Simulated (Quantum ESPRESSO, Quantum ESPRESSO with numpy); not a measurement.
# Ta2O5: band edges, effective masses and transport, part 7 of 7

Aim: where do the bands of Ta2O5 have their extrema, how heavy are electrons and holes, and what Seebeck coefficient follows?

Quantum ESPRESSO 7.5; DFT PBEsol, scalar-relativistic, plane waves, GBRV ultrasoft pseudopotentials.

So far. Step 6 (Bands along a path): The path shows a direct gap of 1.64 eV (valence top at Γ, conduction bottom at Γ). Step 7 (Effective masses): The refined gap is 1.639 eV, within a few meV of the value on the ground-state mesh. Spin–orbit coupling is left out, and with these heavy atoms it can move the edges and change the masses.

## 8. Transport from the interpolated bands

Boltzmann transport with one relaxation time: doping only moves the chemical potential, and τ drops out of the Seebeck and Hall coefficients.

This step: DFT PBEsol, scalar-relativistic, plane waves, GBRV ultrasoft pseudopotentials (Quantum ESPRESSO with numpy post-processing).

Numbers from this step:

```yaml
hole_density_of_states_mass_at_300_k: 4.36 m_e, all valleys
electron_density_of_states_mass_at_300_k: 0.818 m_e, all valleys; rough where light
gap_used: 1.639 eV
```

Rigid bands, constant relaxation time; rows that the mesh does not resolve are left out; y agrees with x. Transport, by row, the first 40 of 48 rows:

```
T (K)  doping (cm^-3, + holes)  mu - E_VBM (eV)  S x (uV/K)  S z (uV/K)  sigma/tau x (1/(Ω m s))  sigma/tau z (1/(Ω m s))  kappa_e/tau x (W/(m K s))  kappa_e/tau z (W/(m K s))  S² sigma/tau x (W/(m K² s))  S² sigma/tau z (W/(m K² s))  R_H, B along z (cm³/C)  Lorenz number (1e-8 V²/K²)  conductivity mass (m_e)  minority/majority carriers  mean S with tau ~ 1/DOS (uV/K)
  300                 -1.00e21            1.993       -37.9      -157.2                  7.06e19                  1.48e19                    5.39e14                    8.81e13                      1.01e11                      3.66e11                -0.00626                        2.49                    0.542                    7.50e-35                            31.5
  300                 -3.00e20            1.818       -54.3       -62.5                  2.86e19                  5.45e17                    1.88e14                    7.73e12                      8.43e10                       2.13e9                 -0.0209                        2.22                    0.439                    2.20e-31                           -41.6
  300                 -1.00e20            1.724      -112.6       -71.6                  1.01e19                  3.18e17                    6.33e13                    1.85e12                      1.28e11                       1.63e9                 -0.0625                        2.09                    0.412                    2.50e-29                           -73.8
  300                 -3.00e19            1.665      -192.3      -158.3                  3.04e18                  1.22e17                    1.84e13                    5.64e11                      1.13e11                       3.05e9                  -0.208                        2.01                    0.408                    8.20e-28                          -142.9
  300                 -1.00e19            1.627      -278.5      -247.7                  1.01e18                  4.32e16                    5.97e12                    1.88e11                      7.85e10                       2.65e9                  -0.626                        1.96                    0.409                    1.00e-26                          -225.8
  300                 -3.00e18            1.593        -379      -349.4                  3.03e17                  1.32e16                    1.77e12                    5.65e10                      4.35e10                       1.61e9                   -2.09                        1.94                     0.41                    1.30e-25                          -324.8
  300                 -1.00e18            1.563      -472.7      -443.5                  1.01e17                  4.43e15                    5.88e11                    1.88e10                      2.26e10                       8.71e8                   -6.26                        1.93                     0.41                    1.20e-24                          -418.1
  300                 -1.00e17            1.504      -670.7      -641.7                  1.01e16                  4.44e14                    5.87e10                     1.88e9                       4.54e9                       1.83e8                   -62.6                        1.93                     0.41                    1.30e-22                          -615.8
  300                  1.00e17           0.1999       837.1       789.8                  2.78e15                  1.70e11                    1.21e10                     332000                       1.95e9                       106000                    62.1                        1.45                     1.52                    1.30e-22                           833.4
  300                  1.00e18           0.1403       638.7       591.4                  2.78e16                  1.70e12                    1.21e11                    3320000                      1.13e10                       596000                    6.21                        1.45                     1.52                    1.30e-24                             635
  300                  3.00e18           0.1118         544       496.6                  8.33e16                  5.10e12                    3.62e11                    9960000                      2.47e10                      1260000                    2.07                        1.45                     1.52                    1.40e-25                           540.3
  300                  1.00e19           0.0803       440.2       392.5                  2.78e17                  1.69e13                    1.21e12                   33200000                      5.38e10                      2610000                   0.621                        1.46                     1.52                    1.20e-26                           436.6
  300                  3.00e19           0.0507       345.5       296.7                  8.33e17                  5.01e13                    3.68e12                   99800000                      9.94e10                      4410000                   0.207                        1.47                     1.52                    1.30e-27                           341.9
  300                  1.00e20           0.0155       241.7       189.1                  2.77e18                  1.58e14                    1.27e13                     3.34e8                      1.62e11                      5660000                  0.0621                        1.53                     1.52                    1.00e-28                             238
  300                  3.00e20          -0.0258       148.3        83.6                  8.26e18                  3.91e14                    4.22e13                     9.91e8                      1.82e11                      2730000                  0.0207                         1.7                     1.54                    6.80e-30                           144.3
  300                  1.00e21          -0.1111          63       -36.7                  2.64e19                  4.40e14                    1.70e14                     2.67e9                      1.05e11                       594000                 0.00607                        2.15                      1.6                    7.50e-32                            58.7
  600                 -1.00e21            1.971       -70.4      -201.6                  6.82e19                  1.77e19                    1.01e15                    1.88e14                      3.38e11                      7.20e11                -0.00636                        2.38                    0.549                    1.30e-17                             6.7
  600                 -3.00e20            1.803      -106.8      -322.9                  2.68e19                  1.40e18                    3.43e14                    4.37e13                      3.06e11                      1.46e11                 -0.0212                        2.21                    0.461                    1.10e-15                           -64.7
  600                 -1.00e20            1.697      -181.1      -296.8                  9.57e18                  3.61e17                    1.09e14                    1.55e13                      3.14e11                      3.18e10                 -0.0631                           2                    0.434                    2.60e-14                          -135.4
  600                 -3.00e19            1.615      -276.2      -346.1                  2.92e18                  1.11e17                    3.22e13                    4.31e12                      2.23e11                      1.33e10                   -0.21                        1.92                    0.426                    4.20e-13                          -224.6
  600                 -1.00e19            1.552      -368.1      -426.1                  9.78e17                  3.76e16                    1.07e13                    1.39e12                      1.33e11                       6.82e9                  -0.629                         1.9                    0.424                    4.20e-12                          -314.5
  600                 -3.00e18            1.488      -470.8      -524.9                  2.94e17                  1.13e16                    3.19e12                    4.12e11                      6.51e10                       3.12e9                    -2.1                        1.89                    0.423                    4.90e-11                          -416.5
  600                 -1.00e18            1.431      -565.2      -618.2                  9.80e16                  3.79e15                    1.06e12                    1.37e11                      3.13e10                       1.45e9                   -6.29                        1.89                    0.423                    4.40e-10                          -510.7
  600                 -1.00e17            1.311      -763.5        -816                  9.80e15                  3.79e14                    1.06e11                    1.36e10                       5.71e9                       2.52e8                   -62.9                        1.89                    0.423                     4.50e-8                          -708.9
  600                  1.00e17           0.4362       897.5       823.5                  2.70e15                  1.01e11                    2.40e10                     513000                       2.18e9                        68400                    61.3                        1.48                     1.56                     4.50e-8                           892.1
  600                  1.00e18           0.3171       699.1       625.6                  2.70e16                  1.01e12                    2.40e11                    4160000                      1.32e10                       394000                    6.13                        1.48                     1.56                    4.50e-10                           693.7
  600                  3.00e18           0.2602       604.4       530.8                  8.11e16                  3.02e12                    7.21e11                   12400000                      2.96e10                       851000                    2.04                        1.48                     1.56                    5.00e-11                             599
  600                  1.00e19           0.1976       500.7       426.9                  2.70e17                  1.00e13                    2.41e12                   41600000                      6.78e10                      1820000                   0.613                        1.49                     1.56                    4.40e-12                           495.3
  600                  3.00e19           0.1396         406       331.6                  8.10e17                  2.96e13                    7.27e12                     1.26e8                      1.34e11                      3250000                   0.204                        1.49                     1.56                    4.80e-13                           400.6
  600                  1.00e20           0.0734       302.5         226                  2.70e18                  9.34e13                    2.47e13                     4.28e8                      2.47e11                      4770000                  0.0612                        1.52                     1.57                    4.00e-14                             297
  600                  3.00e20           0.0048       208.7       127.1                  8.03e18                  2.37e14                    7.76e13                     1.37e9                      3.50e11                      3830000                  0.0203                        1.61                     1.58                    3.50e-15                           203.1
  600                  1.00e21          -0.1035       111.9        35.3                  2.62e19                  4.13e14                    2.93e14                     5.71e9                      3.27e11                       514000                 0.00598                        1.87                     1.62                    1.30e-16                           106.9
  900                 -1.00e21            1.943      -102.5      -222.8                  6.48e19                  2.05e19                    1.33e15                    3.06e14                      6.80e11                      1.02e12                -0.00645                         2.2                    0.563                    9.20e-12                           -24.7
  900                 -3.00e20             1.77      -157.2      -361.9                  2.43e19                  3.06e18                    4.63e14                    6.98e13                      6.00e11                      4.01e11                 -0.0217                        2.14                    0.491                    2.90e-10                           -93.8
  900                 -1.00e20            1.649      -235.5      -447.4                  8.70e18                  7.62e17                    1.54e14                    2.58e13                      4.82e11                      1.53e11                 -0.0646                        2.04                    0.465                     4.10e-9                          -175.5
  900                 -3.00e19            1.542      -333.2      -538.9                  2.67e18                  2.08e17                    4.58e13                    8.21e12                      2.97e11                      6.04e10                  -0.214                           2                    0.457                     5.40e-8                          -272.7
  900                 -1.00e19            1.452      -426.2      -628.9                  8.97e17                  6.76e16                    1.52e13                    2.79e12                      1.63e11                      2.68e10                  -0.643                        1.98                    0.454                     5.20e-7                          -365.3
  900                 -3.00e18            1.358      -529.3      -730.8                  2.70e17                  2.01e16                    4.56e12                    8.41e11                      7.55e10                      1.07e10                   -2.14                        1.98                    0.453                     5.80e-6                          -468.2
  900                 -1.00e18            1.272      -623.8        -825                  8.99e16                  6.69e15                    1.53e12                    2.81e11                      3.50e10                       4.55e9                   -6.42                        1.99                    0.453                     5.30e-5                          -562.7
  900                 -1.00e17            1.094      -818.3       -1023                  9.06e15                  6.72e14                    2.14e11                    2.83e10                       6.06e9                       7.03e8                   -63.7                         2.7                    0.452                      0.0052                          -759.8
```

Mean of the diagonal. Table of Seebeck coefficient by p-type doping:

```
p-type doping (cm^-3)  300 K (μV/K)  600 K (μV/K)  900 K (μV/K)
               1.0e17           821           873           120
               1.0e18           623           675           449
               3.0e18           528           580           576
               1.0e19           424           476           510
               3.0e19           329           381           418
               1.0e20           224           277           315
               3.0e20           127           182           222
               1.0e21          29.8          86.3           129
```

The density of states has structure finer than the step of the table below, so its rows give means over 0.1 eV, whole bins alone (the curve runs from -1.5 to 3.12 eV). Peaks (eV: height): -1.26: 5.35, 3.00: 3.67.

The density of states by energy, zero at the valence-band maximum; means over each step:

```
energy (eV)  density of states (states/eV/cell)
       -1.4                                3.09
       -1.3                                4.13
       -1.2                                3.94
       -1.1                                2.40
       -1.0                                1.96
       -0.9                                2.01
       -0.8                                1.74
       -0.7                                1.51
       -0.6                                1.53
       -0.5                                1.51
       -0.4                                1.37
       -0.3                                1.29
       -0.2                                1.28
       -0.1                                1.21
        0.0                               0.579
        0.1                                   0
        0.2                                   0
        0.3                                   0
        0.4                                   0
        0.5                                   0
        0.6                                   0
        0.7                                   0
        0.8                                   0
        0.9                                   0
        1.0                                   0
        1.1                                   0
        1.2                                   0
        1.3                                   0
        1.4                                   0
        1.5                                   0
        1.6                             0.00885
        1.7                               0.166
        1.8                               0.325
        1.9                               0.373
        2.0                                1.16
        2.1                                1.64
        2.2                                1.76
        2.3                                1.87
        2.4                                1.93
        2.5                                2.01
        2.6                                2.17
        2.7                                2.53
        2.8                                2.86
        2.9                                3.16
        3.0                                3.50
```

Settings: bands on 12×12×12 points, 1024 star functions (5 a point), sums on 72×72×90; no shift of the gap.

The thermal density-of-states mass of electrons, 0.82 mₑ, differs from 0.68 mₑ from the curvature and the valley count: higher valleys or non-parabolic bands add states within kT.

## 9. Outcome

* gap: 1.639 eV, direct
* valence-band maximum: Γ
* conduction-band minimum: Γ
* electron masses (mₑ): 0.268, 0.268, 4.34
* hole masses along [100], from the top branch down (mₑ): 0.999
* hole masses along [001], from the top branch down (mₑ): 
* Seebeck coefficient at 300 K, n-type 1e19 cm⁻³ (x, y, z): -278, -278, -248 µV/K
* Seebeck coefficient at 300 K, p-type 1e19 cm⁻³ (x, y, z): 440, 440, 392 µV/K

What this shows: Ta2O5 has a direct gap of 1.64 eV at this level, from Γ to Γ, with conductivity masses of 0.39 mₑ (from the curvature) for electrons and 1.5 mₑ (thermal average) for holes. The conduction valley is strongly anisotropic: its heaviest mass is 16 times its lightest. At 1e20 cm⁻³ and 300 K the power factor over τ is larger for holes, by a factor of 1.3; equal relaxation times are assumed, which favours heavy bands. Between 1e17 and 1e18 cm⁻³ the Seebeck coefficient of holes falls by 198 µV/K, the (k/e) ln 10 = 198 µV/K a decade of a non-degenerate gas. At 300 K and 1e18 cm⁻³ the holes give a Lorenz number of 1.45e-8 V²/K², against 1.86e-8 for one parabolic band: bands that are flat along one direction or narrow against kT pull it down (1.49e-8 in two dimensions). Semilocal functionals usually give gaps that are too small, and light masses that are too light along with them. Spin–orbit coupling is left out, which can shift and split bands of the heavier elements.

Measured cost of this study's runs, whether or not they are used above (Quantum ESPRESSO's pw.x, PBEsol, Ta2O5, 7 atoms, cutoff 45 Ry), all on 4 MPI ranks of Arm Neoverse V2, shared host:

| run | k-mesh | dense mesh | runs | wall time |
| --- | --- | --- | --- | --- |
| SCF | 6×6×6 | – | 2 | 39 s to 1.7 min each |
| cell relaxation | 6×6×6 | – | 1 | 7.9 min |
| states at fixed density | 12×12×12 | 12×12×12 | 1 | 86 s |
| bands at fixed density | – | – | 2 | 41 s to 2.1 min each |

Each time is that of one step. Some steps read the files of earlier runs, which need not all be listed here.

[Launcher and loader lines and one remark on files are left out of these logs.]

[Logs are printed without paths, hosts, clocks, repeated set-up lines and the standing remarks that a program may print on its own settings, such as how far it seeks lower states.]

[Hosts, paths, dates, database ids (printed as entryN), source tags and the programs' standing remarks are cut or masked in the printed files.]
